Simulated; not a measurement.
**SiC (F-43m): Sb_C, q = −1**

Wanted: the geometry of Sb_C at charge −1 in SiC (F-43m), and the states that it brings. We take a cell of 54 host atoms with 1 C taken out and 1 Sb put in.

Method: plane-wave PAW DFT, r2SCAN; relaxation and single points of a defect supercell at fixed charge in a uniform background.

**1. The starting structure**

The cell holds 54 atoms: 27 Si, 26 C and 1 Sb. Its edges and angles: a = 9.242 Å, b = 9.242 Å, c = 9.242 Å, α = 60.0°, β = 60.0°, γ = 60.0°. It derives from SiC (space group F-43m). Nearest the centre at fractional (0.417, 0.417, 0.417): Sb28 at 0.00 Å, Si29 at 1.89 Å, Si45 at 1.89 Å, Si33 at 1.89 Å, Si27 at 1.89 Å, C46 at 3.08 Å, C34 at 3.08 Å, C30 at 3.08 Å. The cell carries charge −1.

Structure file:

```xyz
54
Lattice="0.0000 6.5348 6.5348 6.5348 0.0000 6.5348 6.5348 6.5348 0.0000" Properties=species:S:1:pos:R:3 pbc="T T T"
Si    0.0000    0.0000    0.0000
C     1.0891    1.0891    1.0891
Si    2.1783    2.1783    0.0000
C     3.2674    3.2674    1.0891
Si    4.3566    4.3566    0.0000
C     5.4457    5.4457    1.0891
Si    2.1783    0.0000    2.1783
C     3.2674    1.0891    3.2674
Si    4.3566    2.1783    2.1783
C     5.4457    3.2674    3.2674
Si    6.5348    4.3566    2.1783
C     7.6240    5.4457    3.2674
Si    4.3566    0.0000    4.3566
C     5.4457    1.0891    5.4457
Si    6.5348    2.1783    4.3566
C     7.6240    3.2674    5.4457
Si    8.7131    4.3566    4.3566
C     9.8023    5.4457    5.4457
Si    0.0000    2.1783    2.1783
C     1.0891    3.2674    3.2674
Si    2.1783    4.3566    2.1783
C     3.2674    5.4457    3.2674
Si    4.3566    6.5348    2.1783
C     5.4457    7.6240    3.2674
Si    2.1783    2.1783    4.3566
C     3.2674    3.2674    5.4457
Si    4.3566    4.3566    4.3566
Sb    5.4457    5.4457    5.4457
Si    6.5348    6.5348    4.3566
C     7.6240    7.6240    5.4457
Si    4.3566    2.1783    6.5348
C     5.4457    3.2674    7.6240
Si    6.5348    4.3566    6.5348
C     7.6240    5.4457    7.6240
Si    8.7131    6.5348    6.5348
C     9.8023    7.6240    7.6240
Si    0.0000    4.3566    4.3566
C     1.0891    5.4457    5.4457
Si    2.1783    6.5348    4.3566
C     3.2674    7.6240    5.4457
Si    4.3566    8.7131    4.3566
C     5.4457    9.8023    5.4457
Si    2.1783    4.3566    6.5348
C     3.2674    5.4457    7.6240
Si    4.3566    6.5348    6.5348
C     5.4457    7.6240    7.6240
Si    6.5348    8.7131    6.5348
C     7.6240    9.8023    7.6240
Si    4.3566    4.3566    8.7131
C     5.4457    5.4457    9.8023
Si    6.5348    6.5348    8.7131
C     7.6240    7.6240    9.8023
Si    8.7131    8.7131    8.7131
C     9.8023    9.8023    9.8023
```

Screening for the image-charge correction: ε∞ = 7.01, ε0 = 10.34, computed on the host (DFPT, PBEsol, on the LDA cell), and a cell off the functional's own equilibrium shifts the ionic part.

The cell's shortest repeat is 9.2 Å.

**2. Relaxing the atoms, r2SCAN**

Each atom starts 0.05 Å or so off its site in a random direction: a symmetric start keeps its symmetry, and would miss off-centre moves and Jahn–Teller distortions. Forces are taken on a 2×2×2 shifted mesh. The cell holds 1 electron more than the neutral one, with a uniform background that keeps it neutral on the whole.

The input, qm1.relax/input.yaml:

```yaml
crystal:
  lattice:
    - [0.0, 2.17828075, 2.17828075]
    - [2.17828075, 0.0, 2.17828075]
    - [2.17828075, 2.17828075, 0.0]
  atoms:
    - { symbol: Si, position: [0.0, 0.0, 0.0] }
    - { symbol: C, position: [0.25, 0.25, 0.25] }
  supercell: [3, 3, 3]
  defects: [{ substitution: { at: 27, symbol: Sb } }]
total_charge: -1
basis:
  ecutwfc: 500
  xc_grid: 2
hamiltonian:
  xc: r2scan
kpoints:
  mp_grid: { grid: [2, 2, 2], shift: [0.5, 0.5, 0.5] }
scf:
  occupations: { method: fixed }
  max_iter: 80
output:
  forces: true
  charged_corrections: { epsilon: 7.01, static_epsilon: 10.34 }
relax:
  f_tol: 0.02
  max_steps: 80
  random_displacement: { amplitude: 0.05, seed: 2903 }
checkpoint:
  write: "../qm1.relax.run"
  compress: false
  write_wavefunctions: true
  write_every: 100000
```

Started as:

```
> dft run input.yaml --threads 4 --pin off --max-ram 7536MiB --backend cpu --events-out ev --progress --plain --runs-dir out
```

Numbers of over 12 decimals in the logs are rounded to 6 here.

Log:

```text
[... repeated set-up lines and file paths are left out, and long positions are rounded to six places ...]
Engine: dft, aarch64-unknown-linux-gnu
Pseudopotentials: kind: paw
Pseudopotential: Si, paw, valence charge 4, recommended cutoff 500 eV (meta_gga), Si.paw
Pseudopotential: C, paw, valence charge 4, recommended cutoff 500 eV (meta_gga), C.paw
Pseudopotential: Sb, paw, valence charge 15, recommended cutoff 500 eV (meta_gga), Sb.paw
Functional definition: r2SCAN
  parameter k0 = 0.174
  parameter k1 = 0.065
  parameter a1 = 4.9479
  exchange = r2scan_x(k0 = k0, k1 = k1, a1 = a1)
  correlation = r2scan_c
Crystal: 54 atoms, lattice volume = 558.130 Å³
Basis set: ecut = 500 eV, 14163 PW (Γ), exchange–correlation on 144×144×144 points (8 copies of the dense FFT grid, shifted against one another)
Bands: 168, of which v1, the nominal top of the filled ones, is band 114 counted from 1 (113 counted from 0)
Symmetry: 1 space group operations
k-points: 4 of 8 (time reversal used)
Non-local potential: Si, projectors of the file, l = 0: 2, l = 1: 2, l = 2: 2
Non-local potential: C, projectors of the file, l = 0: 2, l = 1: 2, l = 2: 1
Non-local potential: Sb, projectors of the file, l = 0: 2, l = 1: 2, l = 2: 2, l = 3: 2
PAW form: soft (Blöchl's): semilocal exchange-correlation on the pseudo side does not see the compensation charge
PAW frozen core: Si, regenerated for the run's functional (the file was generated under x = pbe(κ = 0.804, μ = 0.219515), c = pbe(β = 0.066725))
PAW frozen core: C, regenerated for the run's functional (the file was generated under x = pbe(κ = 0.804, μ = 0.219515), c = pbe(β = 0.066725))
PAW frozen core: Sb, regenerated for the run's functional (the file was generated under x = pbe(κ = 0.804, μ = 0.219515), c = pbe(β = 0.066725))
PAW one-centre angular grid: Si, 302 points (default); XC on 160 Gauss nodes
PAW one-centre angular grid: C, 302 points (default); XC on 239 of its mesh's 2573 points in the sphere
PAW one-centre angular grid: Sb, 590 points (default); XC on 160 Gauss nodes
Initial density: superposition of atomic densities (neutral atoms scaled as one to the charged cell's electrons: chi_scale 0, normalization atom), corrected by the library's trained network
Initial wavefunctions: pseudopotential atomic-orbital guess
Functional: x = r2scan, c = r2scan; τ floored in thin density (d = 2e-4 eV/Å³)
SCF iter   1: F=—  HF=-30275.885341 eV  |F-HF|=—  |Δ(HF+E_count)|=         —  Δρ=1.02e-2  dr2=1.45e0  dr2_τ=5.11e0  ethr=1.77e-3  ⟨swp⟩=5.0  Hψ=2378  notcnv=0  defer=208
preconditioner: auto → Resta (q_TF=auto, 2.350 Å⁻¹)  ε∞=4.3  [insulator: Δε(μ)=0.046 eV  Ē_g=12.811 eV  n_scr=112 (ndim 8)  ℏωp=23.2 eV  f_vac=0.000  ε∞_Penn≈4.3]
SCF iter   2: F=—  HF=-30276.780329 eV  |F-HF|=—  |Δ(HF+E_count)|=   8.95e-1  Δρ=5.47e-3  dr2=2.67e-1  dr2_τ=2.36e-3  ethr=6.35e-4  ⟨swp⟩=3.0  Hψ=1178  notcnv=0  defer=208
SCF iter   3: F=—  HF=-30276.699547 eV  |F-HF|=—  |Δ(HF+E_count)|=   8.08e-2  Δρ=1.42e-3  dr2=1.07e-2  dr2_τ=7.20e-4  ethr=1.17e-4  ⟨swp⟩=3.8  Hψ=954  notcnv=0  defer=208
SCF iter   4: F=—  HF=-30276.698265 eV  |F-HF|=—  |Δ(HF+E_count)|=   1.28e-3  Δρ=3.33e-4  dr2=5.84e-4  dr2_τ=1.26e-4  ethr=4.67e-6  ⟨swp⟩=2.8  Hψ=946  notcnv=0  defer=208
SCF iter   5: F=—  HF=-30276.698151 eV  |F-HF|=—  |Δ(HF+E_count)|=   1.14e-4  Δρ=1.06e-4  dr2=5.85e-5  dr2_τ=3.04e-6  ethr=2.56e-7  ⟨swp⟩=2.0  Hψ=1108  notcnv=0  defer=208
SCF iter   6: F=-30276.698170 eV  HF=-30276.698171 eV  |F-HF|=1.47e-7  |Δ(HF+E_count)|=   1.90e-5  Δρ=1.85e-5  dr2=1.57e-6  dr2_τ=1.40e-7  ethr=4.39e-9  ⟨swp⟩=5.0  Hψ=2040  notcnv=0
SCF 1 converged in 6 iterations: F = -30276.698170 eV  dr2 = 1.57e-6
  greatest PAW one-centre occupation: 1.000 electrons in one spin orbital (limit 2), on the Sb atom at site 27 (counted from 0), in its partial waves of l = 2
relax step   1: F+E_penalty+E_count = -30276.69817036 eV  Δ(F+E_penalty+E_count) = +0.000e0 eV  max|allowed force component| = 1.445e1 eV/Å  Δτ_max = 0.0000 Å  (6 SCF iters, dr2 threshold 1.00e-5 eV, accepted)
[... the SCF cycles and remarks between the steps are left out from here to the last step ...]
relax step   2: F+E_penalty+E_count = -30288.64365170 eV  Δ(F+E_penalty+E_count) = -1.195e1 eV  max|allowed force component| = 5.680e0 eV/Å  Δτ_max = 0.1992 Å  (5 SCF iters, dr2 threshold 1.00e-4 eV, accepted)
relax step   3: F+E_penalty+E_count = -30292.75136225 eV  Δ(F+E_penalty+E_count) = -4.108e0 eV  max|allowed force component| = 7.819e-1 eV/Å  Δτ_max = 0.2000 Å  (6 SCF iters, dr2 threshold 1.00e-4 eV, accepted)
relax step   4: F+E_penalty+E_count = -30292.68565669 eV  Δ(F+E_penalty+E_count) = +6.571e-2 eV  max|allowed force component| = 1.542e0 eV/Å  Δτ_max = 0.1662 Å  (5 SCF iters, dr2 threshold 3.82e-5 eV, rejected (line search))
relax step   5: F+E_penalty+E_count = -30292.88470704 eV  Δ(F+E_penalty+E_count) = -1.333e-1 eV  max|allowed force component| = 1.416e-1 eV/Å  Δτ_max = 0.0654 Å  (7 SCF iters, accepted)
relax step   6: F+E_penalty+E_count = -30292.88697518 eV  Δ(F+E_penalty+E_count) = -2.268e-3 eV  max|allowed force component| = 5.623e-2 eV/Å  Δτ_max = 0.0144 Å  (5 SCF iters, dr2 threshold 1.25e-6 eV, accepted)
SCF iter   1: F=—  HF=-30292.888005 eV  |F-HF|=—  |Δ(HF+E_count)|=         —  Δρ=3.87e-4  dr2=1.21e-3  dr2_τ=1.40e-3  ethr=2.81e-6  ⟨swp⟩=5.0  Hψ=1329  notcnv=0  defer=208
SCF iter   2: F=—  HF=-30292.888140 eV  |F-HF|=—  |Δ(HF+E_count)|=   1.35e-4  Δρ=1.96e-4  dr2=2.17e-4  dr2_τ=1.93e-6  ethr=5.33e-7  ⟨swp⟩=2.0  Hψ=1036  notcnv=0  defer=208
SCF iter   3: F=—  HF=-30292.888073 eV  |F-HF|=—  |Δ(HF+E_count)|=   6.68e-5  Δρ=3.95e-5  dr2=6.61e-6  dr2_τ=4.07e-7  ethr=9.50e-8  ⟨swp⟩=2.0  Hψ=816  notcnv=0  defer=193
SCF iter   4: F=—  HF=-30292.887836 eV  |F-HF|=—  |Δ(HF+E_count)|=   2.37e-4  Δρ=1.10e-5  dr2=5.68e-7  dr2_τ=3.08e-8  ethr=2.90e-9  ⟨swp⟩=2.0  Hψ=927  notcnv=0  defer=193
SCF iter   5: F=-30292.887836 eV  HF=-30292.887836 eV  |F-HF|=5.29e-9  |Δ(HF+E_count)|=   1.84e-7  Δρ=2.47e-6  dr2=4.02e-8  dr2_τ=3.50e-9  ethr=4.39e-11  ⟨swp⟩=4.0  Hψ=2019  notcnv=0
SCF 7 converged in 5 iterations: F = -30292.887836 eV  dr2 = 4.02e-8
relax step   7: F+E_penalty+E_count = -30292.88783595 eV  Δ(F+E_penalty+E_count) = -8.608e-4 eV  max|allowed force component| = 9.466e-3 eV/Å  Δτ_max = 0.0058 Å  (5 SCF iters, accepted)
NSCF: frozen V_eff on 4 k-points
the band table was solved once a step of the walk had ended and its energy, with any forces and stress, was formed, with the checks that follow a solve (3827 applications of the Hamiltonian). They found nothing against the state; [...]
iter 1 solved again at ethr=1.76e-11 eV; its pass at ethr=3.10e-3 eV (dr2=4.02e-8 eV) is discarded
SCF iter   1: F=—  HF=-30292.887836 eV  |F-HF|=—  |Δ(HF+E_count)|=         —  Δρ=2.47e-6  dr2=4.02e-8  dr2_τ=3.50e-9  ethr=1.76e-11  ⟨swp⟩=1.0  Hψ=1880  notcnv=0
SCF iter   2: F=-30292.887836 eV  HF=-30292.887836 eV  |F-HF|=5.46e-9  |Δ(HF+E_count)|=   4.61e-9  Δρ=1.42e-6  dr2=9.32e-9  dr2_τ=2.87e-10  ethr=1.76e-11  ⟨swp⟩=4.0  Hψ=1544  notcnv=0
SCF 8 converged in 2 iterations: F = -30292.887836 eV  dr2 = 9.32e-9
NSCF: frozen V_eff on 4 k-points
the band table was solved once a step of the walk had ended and its energy, with any forces and stress, was formed, with the checks that follow a solve (2470 applications of the Hamiltonian). They found nothing against the state; [...]
SCF converged after 2 iterations
Free energy (F): -30292.887836 eV
Harris-Foulkes:  -30292.887836 eV  (|F-HF|=5.46e-9)
Internal energy: -30292.887836 eV  (E = F + TS)
E sigma→0 (E₀):  -30292.887836 eV
Fermi energy:    12.105616 eV
--- Per-component energies (eV) ---
  E_band       = 626.073308
  E_kinetic    = 3849.151347
  E_local      = -4449.585655  (includes V_loc(G=0)·N_el)
  E_nonlocal   = 1712.485981
  E_hartree    = 1694.213545
  E_xc         = -2841.278819
  E_vxc        = -3276.493001  (∫ρ·V_xc dr)
  E_paw        = -21254.345042  (= ΣΔE_a)
  E_vpaw       = -754.125125  (= ΣTr[D̂ρ^β])
  E_aug_tail   = 0.000220  (compensation charges beyond the density's cutoff)
  E_vtau       = 156.212400  (kinetic-family band-sum trace: ∫τ·v_τ [+ j·A + Jᵃ·Aᵃ] dr)
  E_ewald      = -9001.327642
  E_core_change = -2.201771  (= ΣΔE_core)
  E_smearing   = -0.000000  (= −TS)
  E_closure    = 0.000000  (closes the sum)
  E_deformation_potential = -18.671827  (in the stress; not in F)
  Σ components = -30292.887836   (vs F -30292.887836, Δ=0.00e0)
--- Forces (eV/Å), atoms counted from 1 ---
  atom   1  Si    -0.00259961    -0.00407878    -0.00374294
  atom   2  C     -0.00060542     0.00112929    -0.00047313
  [... 23 atoms left out ...]
  atom  26  C      0.00151178     0.00184571    -0.00358874
  atom  27  Si     0.00250879     0.00165235     0.00131849
  atom  28  Sb    -0.00548539    -0.00656202    -0.00895891
  atom  29  Si    -0.00274029    -0.00553414    -0.00136520
  atom  30  C      0.00781529     0.00760507     0.00118973
  [... 1 atom left out ...]
  atom  32  C     -0.00428465     0.00791938    -0.00758192
  atom  33  Si    -0.00329285    -0.00486301     0.00380944
  atom  34  C      0.00694932     0.00354757     0.00798643
  [... 10 atoms left out ...]
  atom  45  Si    -0.00570195     0.00092604    -0.00176281
  atom  46  C      0.00294997     0.00631058     0.00825010
  [... 8 atoms left out ...]
  max |Σ_I F_I| component: 2.45e-3 eV/Å
--- Charged-cell corrections in eV (Makov–Payne, q = -1.000 e, ε = 10.340) ---
  F (periodic)     = -30292.887836  (uncorrected; the corrections below are reported, never added to it)
  E_corr1          = +0.244266  (monopole, q²α_M/2εL)
  F Makov-Payne    = -30292.643570  (F + E_corr1; no measured alignment; for a localised charge, not one spread in a band: unchecked)
  no potential alignment in this run, which stands beside a crystal: run the host's input off dft write-host-input, and read the two finished runs by dft place-levels (neither reads a slab, a wire or a sheet, whose cell leaves a vacuum)
--- Band table (eV) ---
  k-point 0: bands = ["-18.0615", "-18.0614", "-18.0516", "-17.9724", [... 160 left out ...] "18.5875", "18.6075", "18.8440", "18.8441"]
  k-point 1: bands = ["-18.0615", "-18.0614", "-18.0516", "-17.9724", [... 160 left out ...] "18.5581", "18.6279", "18.6545", "18.7265"]
  [... further k-points left out ...]
--- Relaxed structure (7 steps of the walk, 6 accepted, 0 SCFs on fresh bases) ---
  F+E_penalty+E_count = -30292.88783595 eV   max|allowed force component| = 9.466e-3 eV/Å
  atoms:
    - { symbol: Si, position: [4.5130655370898714e-5, -0.000721, -0.000240] }
    - { symbol: C, position: [0.083365, 0.082611, 0.083086] }
    [... 23 atoms left out ...]
    - { symbol: C, position: [0.418477, 0.417726, 0.074221] }
    - { symbol: Si, position: [0.313698, 0.312943, 0.313401] }
    - { symbol: Sb, position: [0.415402, 0.414619, 0.415137] }
    - { symbol: Si, position: [0.316095, 0.315343, 0.718945] }
    - { symbol: C, position: [0.417653, 0.416901, 0.755700] }
    [... 1 atom left out ...]
    - { symbol: C, position: [0.417673, 0.755207, 0.075763] }
    - { symbol: Si, position: [0.316110, 0.718397, 0.315848] }
    - { symbol: C, position: [0.417641, 0.755252, 0.417354] }
    [... 10 atoms left out ...]
    - { symbol: Si, position: [0.719180, 0.315363, 0.315821] }
    - { symbol: C, position: [0.756010, 0.416884, 0.417354] }
    [... 8 atoms left out ...]
```

Elapsed: 2.9 min, on 4 threads of Arm Neoverse V1, shared host; peak memory 2.8 GiB; 11 min of CPU time.

The steps of the relaxation:

| step | energy less that of the first step (eV) | largest force component (eV/Å) |
| --- | --- | --- |
| 1 | 0.0000 | 14.4483 |
| 2 | -11.9455 | 5.6798 |
| 3 | -16.0532 | 0.7819 |
| 4 | -15.9875 | 1.5422 |
| 5 | -16.1865 | 0.1416 |
| 6 | -16.1888 | 0.0562 |
| 7 | -16.1897 | 0.0095 |

Relaxation step 4 was tried and not accepted.

The atoms that moved most (Å, from the sites as typed, ahead of the random displacement, the mean shift of all atoms taken out):

| atom | dx | dy | dz | length |
| --- | --- | --- | --- | --- |
| Si27 | -0.257 | -0.257 | -0.257 | 0.446 |
| Si29 | 0.230 | 0.230 | -0.226 | 0.396 |
| Si45 | -0.226 | 0.230 | 0.230 | 0.396 |
| Si33 | 0.230 | -0.226 | 0.230 | 0.396 |
| C26 | -0.047 | -0.047 | 0.023 | 0.070 |
| C10 | 0.023 | -0.047 | -0.047 | 0.070 |
| C22 | -0.046 | 0.023 | -0.047 | 0.070 |
| C46 | 0.012 | 0.045 | 0.045 | 0.065 |

The largest force component ends at 0.0095 eV/Å, within the tolerance of 0.02 eV/Å. The energy fell by 16.19 eV, counted from the randomly displaced start.

Neighbours of Sb28 at the end:

| atom | distance (Å) |
| --- | --- |
| Si45 | 2.292 |
| Si33 | 2.292 |
| Si29 | 2.293 |
| Si27 | 2.302 |
| C22 | 3.122 |
| C10 | 3.122 |
| C26 | 3.122 |
| C24 | 3.142 |
| C40 | 3.142 |
| C16 | 3.142 |
| C12 | 3.142 |
| C44 | 3.142 |
| C32 | 3.142 |
| C30 | 3.168 |
| C46 | 3.169 |
| C34 | 3.169 |

(Part 1 of 2 ends here.)

[Logs are printed without paths, hosts, clocks, repeated set-up lines and the standing remarks that a program may print on its own settings, such as how far it seeks lower states.]

[Hosts, paths, dates, database ids (printed as entryN), source tags and the programs' standing remarks are cut or masked in the printed files.]

[A defect's name tells the site on which it was built; relaxed atoms can leave that site.]

[For some hosts the program warned that the k-mesh of the response run may be too coarse for force constants and the static dielectric constant; such warnings are not shown here.]
